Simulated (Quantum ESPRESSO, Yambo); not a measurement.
# Excitons of RbCl (Fm-3m) on ever denser meshes, part 4 of 4

How far does the k mesh set the exciton binding of RbCl (Fm-3m)?

Quantum ESPRESSO 7.5 and Yambo 5.3.0; PBE and many-body steps on it, plane waves. Known limits of the many-body steps: not at the basis limit; no spin-orbit coupling; bindings not settled in the k mesh.

So far. Step 17 (Empty states on the mesh, 10×10×10 mesh, 24 bands): On this mesh the gap is 5.003 eV. Step 19 (k mesh (10×10×10)): The lowest state lies at 6.894 eV, 0.914 eV under the direct gap.

### 20. Triplet (no exchange term)

Level of this step: Bethe-Salpeter equation on PBE with a scissors shift, plane waves, norm-conserving pseudopotentials (Yambo).

File bse13.in:

```
optics
bss
bse
em1s
dipoles
rim_cut
RandQpts= 1000000
RandGvec= 1 RL
Chimod= "HARTREE"
BSKmod= "SEX"
BSEmod= "resonant"
BSSmod= "d"
BSENGexx= 1 RL
BSENGBlk= 4 Ry
% BSEQptR
 1 | 1 |
%
% BSEBands
 6 | 9 |
%
% BEnRange
 0 | 10 | eV
%
% BDmRange
 0.1 | 0.1 | eV
%
BEnSteps= 101
% BLongDir
 1 | 0 | 0 |
%
% BndsRnXs
 2 | 24 |
%
NGsBlkXs= 4 Ry
% LongDrXs
 1 | 1 | 1 |
%
% KfnQP_E
 2.806 | 1.0 | 1.0 |
%
WRbsWF
FFTGvecs= 30 Ry
```

Command:

```sh
$ OMP_NUM_THREADS=1 mpirun -n 4 yambo -F bse13.in -J bse13,bse12_W -C bse13 > bse13.log
```

The log of the run:

```text
 Yambo, version 5.3.0

 [02] CORE Variables Setup
 =========================

  [... cell, symmetries and grids as in the set-up ...]

  [02.05] Energies & Occupations
  ==============================

  [X] === General ===
  [X] Electronic Temperature                        :  0.000000  0.000000 [eV K]
  [X] Bosonic    Temperature                        :  0.000000  0.000000 [eV K]
  [X] Finite Temperature mode                       : no
  [X] El. density                                   :  0.22475E+24 [cm-3]
[...]
[06] Dipoles
 ============

  [06.01] Setup: observables and procedures
  =========================================

  [WARNING] [r,Vnl^pseudo] included in position and velocity dipoles.

  [WARNING] In case H contains other non local terms, these are neglected

 [07] Static Dielectric Matrix
 =============================

    [08.01.05.02] Main kernel loop
    ==============================

    [08.01.05.03] Wave-Function Phases
    ==================================

    [BSE] WF phases found       :  82.38032 [o/o]

   [08.01.06] BSE solver(s) @q1
   ============================

   [08.01.07] Diago Solver @q1
   ===========================

 [11] Game Over & Game summary
```

The lowest triplet lies at 6.832 eV; without spin-orbit coupling triplets are dark, so no spectrum is read.

### 21. Spectrum in a wider window

File bse14.in:

```
optics
bss
bse
em1s
dipoles
rim_cut
RandQpts= 1000000
RandGvec= 1 RL
Chimod= "HARTREE"
BSKmod= "SEX"
BSEmod= "resonant"
BSSmod= "h"
BSENGexx= 20 Ry
BSENGBlk= 4 Ry
% BSEQptR
 1 | 1 |
%
% BSEBands
 6 | 15 |
%
% BEnRange
 0 | 13 | eV
%
% BDmRange
 0.1 | 0.1 | eV
%
BEnSteps= 131
% BLongDir
 1 | 0 | 0 |
%
% BndsRnXs
 2 | 24 |
%
NGsBlkXs= 4 Ry
% LongDrXs
 1 | 1 | 1 |
%
% KfnQP_E
 2.806 | 1.0 | 1.0 |
%
BSHayTrs= -0.02
FFTGvecs= 30 Ry
```

Command:

```sh
$ OMP_NUM_THREADS=1 mpirun -n 4 yambo -F bse14.in -J bse14,bse12_W -C bse14 > bse14.log
```

The log of the run:

```text
 Yambo, version 5.3.0

 [02] CORE Variables Setup
 =========================

  [... cell, symmetries and grids as in the set-up ...]

  [02.05] Energies & Occupations
  ==============================

  [X] === General ===
  [X] Electronic Temperature                        :  0.000000  0.000000 [eV K]
  [X] Bosonic    Temperature                        :  0.000000  0.000000 [eV K]
  [X] Finite Temperature mode                       : no
  [X] El. density                                   :  0.22475E+24 [cm-3]
[...]
============================

   [08.01.07] Haydock Solver in the optics basis @q1 using the hermitian scheme
   ============================================================================

   Accuracy (requested)      : -0.020000 [o/o]

   [WARNING] [EPS_extend] Possible inaccuracy in the EPS prolungation

   [WARNING] [EPS_extend] Possible inaccuracy in the EPS prolungation

   [WARNING] [EPS_extend] Possible inaccuracy in the EPS prolungation

[...]
[WARNING] [EPS_extend] Possible inaccuracy in the EPS prolungation

   [WARNING] [EPS_extend] Possible inaccuracy in the EPS prolungation
   Iterations                :   88

 [11] Game Over & Game summary
```

This step gave:

- transitions in the window: 21000
- direct gap of the transition levels: 7.809 eV

### 22. The runs together

```tsv
run	mesh	transitions	broadening (eV)	direct gap (eV)	lowest state (eV)	binding (eV)	mesh cell's term (eV)	tallest peak (eV)	height
excitons	4×4×4	768	0.1	7.809	6.605	1.204	1.135	7.50	7.32
triplet (no exchange term)	4×4×4	768	0.1	7.809	6.509	1.300	1.135	-	-
k mesh (6×6×6)	6×6×6	648	0.1	7.809	6.872	0.937	0.757	6.90	3.25
triplet (no exchange term)	6×6×6	648	0.1	7.809	6.817	0.991	0.757	-	-
k mesh (8×8×8)	8×8×8	3072	0.1	7.809	6.791	1.018	0.568	6.80	6.30
triplet (no exchange term)	8×8×8	3072	0.1	7.809	6.687	1.122	0.568	-	-
k mesh (10×10×10)	10×10×10	3000	0.1	7.809	6.894	0.914	0.454	6.90	3.97
triplet (no exchange term)	10×10×10	3000	0.1	7.809	6.832	0.977	0.454	-	-
spectrum in a wider window	10×10×10	21000	0.1	7.809	-	-	-	6.70	7.83
```

### 23. Summary of results

- excitons: lowest state 6.605 eV (not settled in the k mesh)
- triplet (no exchange term): lowest state 6.509 eV (not settled in the k mesh)
- k mesh (6×6×6): lowest state 6.872 eV (not settled in the k mesh)
- triplet (no exchange term): lowest state 6.817 eV (not settled in the k mesh)
- k mesh (8×8×8): lowest state 6.791 eV (not settled in the k mesh)
- triplet (no exchange term): lowest state 6.687 eV (not settled in the k mesh)
- k mesh (10×10×10): lowest state 6.894 eV
- triplet (no exchange term): lowest state 6.832 eV
- spectrum in a wider window: tallest peak 6.7 eV

What this shows: On the 4×4×4 mesh the lowest exciton lies at 6.605 eV, 1.204 eV below the direct gap; one cell of the mesh carries a screened Coulomb term of 1.13 eV, so this binding is not shown settled. Triplet (no exchange term), against «excitons (4×4×4)»: the lowest state moves by −0.096 eV (keys changed: BSENGexx). Triplets are dark. k mesh (6×6×6), against «excitons (4×4×4)»: the lowest state moves by +0.267 eV (keys changed: BSEBands, the mesh and the band window). Triplet (no exchange term), against «k mesh (6×6×6)»: the lowest state moves by −0.055 eV (keys changed: BSENGexx). Triplets are dark. k mesh (8×8×8), against «k mesh (6×6×6)»: the lowest state moves by −0.081 eV (keys changed: BSEBands, the mesh and the band window). Triplet (no exchange term), against «k mesh (8×8×8)»: the lowest state moves by −0.104 eV (keys changed: BSENGexx). Triplets are dark. k mesh (10×10×10), against «k mesh (8×8×8)»: the lowest state moves by +0.103 eV (keys changed: BSEBands, the mesh and the band window). Triplet (no exchange term), against «k mesh (10×10×10)»: the lowest state moves by −0.062 eV (keys changed: BSENGexx). Triplets are dark. Spectrum in a wider window, against «k mesh (10×10×10)»: the tallest peak goes from 6.90 eV to 6.70 eV (keys changed: BSEBands, BSSmod, BEnRange, BSHayTrs, BEnSteps and the band window). A rigid shift treats all transitions alike. In the G0W0 table the openings from the upper filled bands to the empty bands at the same k run from +2.81 to +3.41 eV (median +3.11), where the shift is +2.81 eV, so peaks stand off by such differences. Lines within a few meV of each other can be one level split by numerical noise, or distinct levels. Screening is static and electronic alone, and only transitions inside the band window count. The many-body steps are scalar-relativistic: spin-orbit coupling is not in them.

[Paths, hosts, dates, memory and timing lines, banners, echoed tables and standing remarks are left out of the program output.]

[Logs are printed without paths, hosts, clocks, repeated set-up lines and the standing remarks that a program may print on its own settings, such as how far it seeks lower states.]

[Runs of the session that timed out or met a known fault of the program may be left out.]

[Hosts, paths, dates, database ids (printed as entryN), source tags and the programs' standing remarks are cut or masked in the printed files.]
